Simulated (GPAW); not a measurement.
**Cost against accuracy in the optics of SiNi3**

How far do the settings move the optical read-outs of SiNi3? The cell comes from an older database entry, whose edges can differ from later determinations, mostly by under a per cent.

Calculated with GPAW 26.7.0; DFT, PBE, plane-wave PAW (GPAW data sets), scalar-relativistic, RPA, optical limit.

Most raw output is cut from this account.

The database entry behind the starting cell differs from later determinations by our own check (an axis about 0.9 % long against later determinations), so it need not match the best structure at ambient conditions.

### Step 1. Set-up

Symmetry: Pm-3m, No. 221, cubic system. Conventional cell: a = 3.542 Å, b = 3.542 Å, c = 3.542 Å, α = 90.00°, β = 90.00°, γ = 90.00°. Ni has 8 Ni at 2.50 Å and 4 Si at 2.50 Å nearest. Nearest to Si lie 12 Ni at 2.50 Å. Farther neighbours are not listed.

### Step 2. Ground state

First the ground state: is it a metal or has it a gap?

This step: DFT, PBE, plane-wave PAW (GPAW data sets), scalar-relativistic, ground state (GPAW 26.7.0).

Contents of gs.py:

```python
from ase import Atoms
from ase.dft.bandgap import bandgap
from gpaw import GPAW, PW, FermiDirac

atoms = Atoms(['Ni', 'Ni', 'Ni', 'Si'],
              cell=[[3.542000000000, 0.000000000000, 0.000000000000],
                    [0.000000000000, 3.542000000000, 0.000000000000],
                    [0.000000000000, 0.000000000000, 3.542000000000]],
              scaled_positions=[[0.500000000000, 0.500000000000, 0.000000000000],
                                [0.500000000000, 0.000000000000, 0.500000000000],
                                [0.000000000000, 0.500000000000, 0.500000000000],
                                [0.000000000000, 0.000000000000, 0.000000000000]],
              pbc=[True, True, True])
atoms.set_initial_magnetic_moments([1.0, 1.0, 1.0, 0.0])
atoms.calc = GPAW(mode=PW(500), xc='PBE', kpts={'size': (6, 6, 6), 'gamma': True},
                  occupations=FermiDirac(0.05), maxiter=150, txt='gs.txt')
print('energy (eV)', atoms.get_potential_energy())
print('Fermi level (eV)', atoms.calc.get_fermi_level())
print('valence electrons', atoms.calc.get_number_of_electrons())
print('gap (eV)', bandgap(atoms.calc, output=None)[0])
print('direct gap (eV)', bandgap(atoms.calc, direct=True, output=None)[0])
print('moments', atoms.get_magnetic_moments().round(3).tolist())
atoms.calc.write('gs.gpw')
```

Launch:

```sh
> OMP_NUM_THREADS=1 python gs.py
```

Run time: 38 s. Hardware: 1 thread of Arm Neoverse V1, shared host; peak memory 0.2 GiB.

This step gave:

* energy: -29.02 eV
* Fermi energy: 9.424 eV
* electrons: 52

There are states at the Fermi level within the smearing, so the occupations stay smeared and the carriers get a Drude term.

### Step 3. Bands for the response

At the fixed density, many empty bands are solved on the mesh of the response, since the spectrum sums over them.

This step: DFT, PBE, plane-wave PAW (GPAW data sets), scalar-relativistic, bands at fixed density (GPAW 26.7.0).

Contents of nscf.py:

```python
from ase.dft.bandgap import bandgap
from gpaw import GPAW, FermiDirac

calc = GPAW('gs.gpw').fixed_density(kpts={'size': (10, 10, 10), 'gamma': True}, nbands=56, convergence={'bands': 50},
                                    occupations=FermiDirac(0.05), txt='nscf.txt')
print('gap (eV)', bandgap(calc, output=None)[0])
print('direct gap (eV)', bandgap(calc, direct=True, output=None)[0])
print('top band over the Fermi level (eV)', min(calc.get_eigenvalues(kpt=k)[49] for k in range(len(calc.get_ibz_k_points()))) - calc.get_fermi_level())
calc.write('full.gpw', mode='all')
```

Launch:

```sh
> OMP_NUM_THREADS=1 python nscf.py
```

Run time: 2.1 min. Hardware: 1 thread; peak memory 0.3 GiB.

### Step 4. Dielectric function, RPA

Transitions between filled and empty bands, summed over the zone, give the optical response, so mesh, band count and broadening shape it.

The induced potential is part of this response.

This step: DFT, PBE, plane-wave PAW (GPAW data sets), scalar-relativistic, RPA, optical limit (GPAW 26.7.0).

Contents of df.py:

```python
from gpaw.response.df import DielectricFunction

df = DielectricFunction('full.gpw', frequencies={'type': 'nonlinear', 'domega0': 0.03, 'omega2': 8},
                        ecut=50,
                        eta=0.1,
                        nbands=50,
                        rate=0.03,
                        txt='df.txt')
for direction in ['x']:
    df.get_dielectric_function(xc='RPA', direction=direction, filename=f'df_{direction}.csv')
```

Launch:

```sh
> OMP_NUM_THREADS=1 python df.py
```

The job ended after 29 s (1 thread; peak memory 0.27 GiB).

Sum at mesh points, not converged in k. Im ε, E ∥ x against photon energy; read off at these points:

```csv
photon energy (eV),"Im ε, E ∥ x"
0.5,22.1
1.0,61.3
1.5,50.9
2.0,22.6
2.5,12.1
3.0,8.26
3.5,6.78
4.0,7.81
4.5,8.50
5.0,9.02
5.5,8.47
6.0,8.06
6.5,6.41
7.0,6.21
7.5,5.16
8.0,4.46
8.5,4.30
9.0,4.43
9.5,3.83
10.0,3.42
10.5,2.81
11.0,2.15
11.5,1.78
12.0,1.56
12.5,1.66
13.0,1.85
13.5,1.51
14.0,1.21
14.5,1.14
```

The Im ε, E ∥ x has its highest peak at 1.04 eV.

### Step 5. Local-field cutoff, 15 eV

Local fields come from the short-wavelength part of the response; the cutoff sets how many plane waves describe it.

df.py: that of step 4 with these lines changed.

```diff
@@ -3,3 +3,3 @@
 df = DielectricFunction('full.gpw', frequencies={'type': 'nonlinear', 'domega0': 0.03, 'omega2': 8},
-                        ecut=50,
+                        ecut=15,
                         eta=0.1,
```

Launch:

```sh
> OMP_NUM_THREADS=1 python df.py
```

The job ended after 28 s (1 thread; peak memory 0.26 GiB).

The local-field cutoff is low, so local fields may not be converged.

The runs together. The Im ε by photon energy; read off at these points:

```csv
photon energy (eV),base run,"local-field cutoff, 15 eV"
0.5,22.1,22.1
1.0,61.3,61.4
1.5,50.9,50.7
2.0,22.6,22.6
2.5,12.1,12.1
3.0,8.26,8.27
3.5,6.78,6.81
4.0,7.81,7.84
4.5,8.50,8.63
5.0,9.02,9.19
5.5,8.47,8.52
6.0,8.06,8.04
6.5,6.41,6.42
7.0,6.21,6.20
7.5,5.16,5.14
8.0,4.46,4.46
8.5,4.30,4.28
9.0,4.43,4.41
9.5,3.83,3.80
10.0,3.42,3.39
10.5,2.81,2.81
11.0,2.15,2.13
11.5,1.78,1.77
12.0,1.56,1.55
12.5,1.66,1.66
13.0,1.85,1.82
13.5,1.51,1.50
14.0,1.21,1.20
14.5,1.14,1.14
```

### Step 6. Fewer bands

Against step 4, at the same geometry, the band count changes.

How many empty bands does the window need?

df.py: that of step 5 with these lines changed.

```diff
@@ -3,5 +3,5 @@
 df = DielectricFunction('full.gpw', frequencies={'type': 'nonlinear', 'domega0': 0.03, 'omega2': 8},
-                        ecut=15,
+                        ecut=50,
                         eta=0.1,
-                        nbands=50,
+                        nbands=34,
                         rate=0.03,
```

Launch:

```sh
> OMP_NUM_THREADS=1 python df.py
```

Wall time 18 s (1 thread); peak memory 0.27 GiB.

The runs together. The Im ε by photon energy; read off at these points:

```csv
photon energy (eV),base run,fewer bands
0.5,22.1,22.1
1.0,61.3,61.2
1.5,50.9,50.7
2.0,22.6,22.5
2.5,12.1,12.2
3.0,8.26,8.25
3.5,6.78,6.76
4.0,7.81,7.78
4.5,8.50,8.51
5.0,9.02,9.09
5.5,8.47,8.51
6.0,8.06,8.10
6.5,6.41,6.43
7.0,6.21,6.25
7.5,5.16,5.17
8.0,4.46,4.45
8.5,4.30,4.27
9.0,4.43,4.40
9.5,3.83,3.81
10.0,3.42,3.39
10.5,2.81,2.79
11.0,2.15,2.08
11.5,1.78,1.61
12.0,1.56,1.24
12.5,1.66,-
13.0,1.85,-
13.5,1.51,-
14.0,1.21,-
14.5,1.14,-
```

The Im ε (base run) has its highest peak at 1.04 eV.

### Step 7. A changed input

In this try the input is made faulty on purpose, to show what that does.

df.py: that of step 6 with these lines changed.

```diff
@@ -4,4 +4,4 @@
                         ecut=50,
-                        eta=0.1,
-                        nbands=34,
+                        eta=2.0,
+                        nbands=50,
                         rate=0.03,
```

Launch:

```sh
> OMP_NUM_THREADS=1 python df.py
```

Wall time 29 s (1 thread); peak memory 0.27 GiB.

The run finished. A setting was moved off its sound value on purpose, so it serves as a test and not as the result.

The fault put into the input: a broadening of electronvolts.

The cure is to go back to the base run's input.

The runs together. The Im ε by photon energy; read off at these points:

```csv
photon energy (eV),sound run,this run
0.5,22.1,5.27
1.0,61.3,7.57
1.5,50.9,9.34
2.0,22.6,9.81
2.5,12.1,9.43
3.0,8.26,8.73
3.5,6.78,8.04
4.0,7.81,7.47
4.5,8.50,7.03
5.0,9.02,6.66
5.5,8.47,6.29
6.0,8.06,5.91
6.5,6.41,5.51
7.0,6.21,5.11
7.5,5.16,4.72
8.0,4.46,4.36
8.5,4.30,4.02
9.0,4.43,3.71
9.5,3.83,3.40
10.0,3.42,3.11
10.5,2.81,2.83
11.0,2.15,2.57
11.5,1.78,2.33
12.0,1.56,2.12
12.5,1.66,1.94
13.0,1.85,1.79
13.5,1.51,1.64
14.0,1.21,1.51
14.5,1.14,1.39
```

### Step 8. Broadening, 0.3 eV

Only the lines' width or shape changes, not the transitions.

df.py: that of step 7 with these lines changed.

```diff
@@ -4,3 +4,3 @@
                         ecut=50,
-                        eta=2.0,
+                        eta=0.3,
                         nbands=50,
```

Launch:

```sh
> OMP_NUM_THREADS=1 python df.py
```

Run time: 30 s. Hardware: 1 thread; peak memory 0.27 GiB.

The runs together. The Im ε by photon energy; read off at these points:

```csv
photon energy (eV),base run,"broadening, 0.3 eV"
0.50,22.1,20.3
1.00,61.3,41.6
1.14,61.4,44.0
1.50,50.9,39.3
2.00,22.6,22.7
2.50,12.1,13.7
3.00,8.26,9.59
3.50,6.78,7.91
4.00,7.81,8.05
4.50,8.50,8.68
5.00,9.02,8.64
5.50,8.47,8.42
6.00,8.06,7.82
6.50,6.41,6.55
7.00,6.21,5.85
7.50,5.16,5.11
8.00,4.46,4.68
8.50,4.30,4.29
9.00,4.43,4.14
9.50,3.83,3.78
10.00,3.42,3.31
10.50,2.81,2.80
11.00,2.15,2.32
11.50,1.78,1.94
12.00,1.56,1.70
12.50,1.66,1.70
13.00,1.85,1.70
13.50,1.51,1.52
14.00,1.21,1.30
14.50,1.14,1.18
```

The Im ε (base run) has its highest peak at 1.04 eV.

### Step 9. Coarser mesh, 8×8×8

A change of the response mesh tests the sum over the zone.

This step: DFT, PBE, plane-wave PAW (GPAW data sets), scalar-relativistic, bands at fixed density (GPAW 26.7.0).

nscf.py: that of step 3 with these lines changed.

```diff
@@ -3,3 +3,3 @@
 
-calc = GPAW('gs.gpw').fixed_density(kpts={'size': (10, 10, 10), 'gamma': True}, nbands=56, convergence={'bands': 50},
+calc = GPAW('gs.gpw').fixed_density(kpts={'size': (8, 8, 8), 'gamma': True}, nbands=56, convergence={'bands': 50},
                                     occupations=FermiDirac(0.05), txt='nscf.txt')
```

Launch:

```sh
> OMP_NUM_THREADS=1 python nscf.py
```

Run time: 82 s. Hardware: 1 thread; peak memory 0.26 GiB.

### Step 10. Dielectric function on the coarser mesh, 8×8×8

The spectrum is a sum over the zone, so the mesh is the first thing to converge.

This step: DFT, PBE, plane-wave PAW (GPAW data sets), scalar-relativistic, RPA, optical limit (GPAW 26.7.0).

df.py: that of step 8 with these lines changed.

```diff
@@ -4,3 +4,3 @@
                         ecut=50,
-                        eta=0.3,
+                        eta=0.1,
                         nbands=50,
```

Launch:

```sh
> OMP_NUM_THREADS=1 python df.py
```

It took 19 s on 1 thread; peak memory 0.27 GiB.

The sum runs over mesh points 0.22 Å⁻¹ apart with no interpolation, so peaks are partly noise of the mesh, and the Drude plasma energy, a sum over the Fermi surface, isn't converged.

The Im ε has structure finer than the step of the table below, so its rows give means over 0.5 eV, whole bins alone (the curve runs from 0.305 to 15.0 eV). Peaks (eV: height): base run 1.04: 67.3; dielectric function on the coarser mesh, 8×8×8 1.11: 75.3.

The runs together. The Im ε by photon energy; means over each step:

```csv
photon energy (eV),base run,"dielectric function on the coarser mesh, 8×8×8"
1.0,53.8,55.7
1.5,47.9,45.8
2.0,22.8,23.4
2.5,12.7,12.4
3.0,8.62,8.67
3.5,7.09,7.48
4.0,7.76,7.38
4.5,9.18,9.29
5.0,8.87,8.92
5.5,8.87,8.86
6.0,8.32,8.23
6.5,6.54,6.77
7.0,5.87,5.75
7.5,4.99,5.03
8.0,4.69,4.45
8.5,4.24,4.43
9.0,4.23,4.26
9.5,3.87,4.29
10.0,3.33,2.66
10.5,2.77,2.76
11.0,2.25,2.45
11.5,1.82,1.93
12.0,1.56,1.78
12.5,1.66,1.66
13.0,1.73,1.36
13.5,1.52,1.28
14.0,1.24,1.49
14.5,1.14,1.40
```

### Step 11. What came out

What this shows: The carriers' damping of 0.03 eV is typed, not computed; it shapes the response at the lowest energies. The magnetic state comes from one start and need not be the lowest. In this version of GPAW the matrix elements of the optical limit are incomplete, which can lower ε − 1 by up to a tenth where first-row anions or d states rule, and shift it by more in d metals. GPAW's carrier term has the form −ωp²/(ω + i·rate)², which damps like twice the rate and fails at low energy, so the curves leave the lowest energies out. In the base run the sum runs over mesh points 0.18 Å⁻¹ apart with no interpolation, so peaks are partly noise of the mesh, and the Drude plasma energy, a sum over the Fermi surface, isn't converged.

[Machine, clock and banner lines and Python warnings are left out of the logs.]

[Logs are printed without paths, hosts, clocks, repeated set-up lines and the standing remarks that a program may print on its own settings, such as how far it seeks lower states.]

[Hosts, paths, dates, database ids (printed as entryN), source tags and the programs' standing remarks are cut or masked in the printed files.]
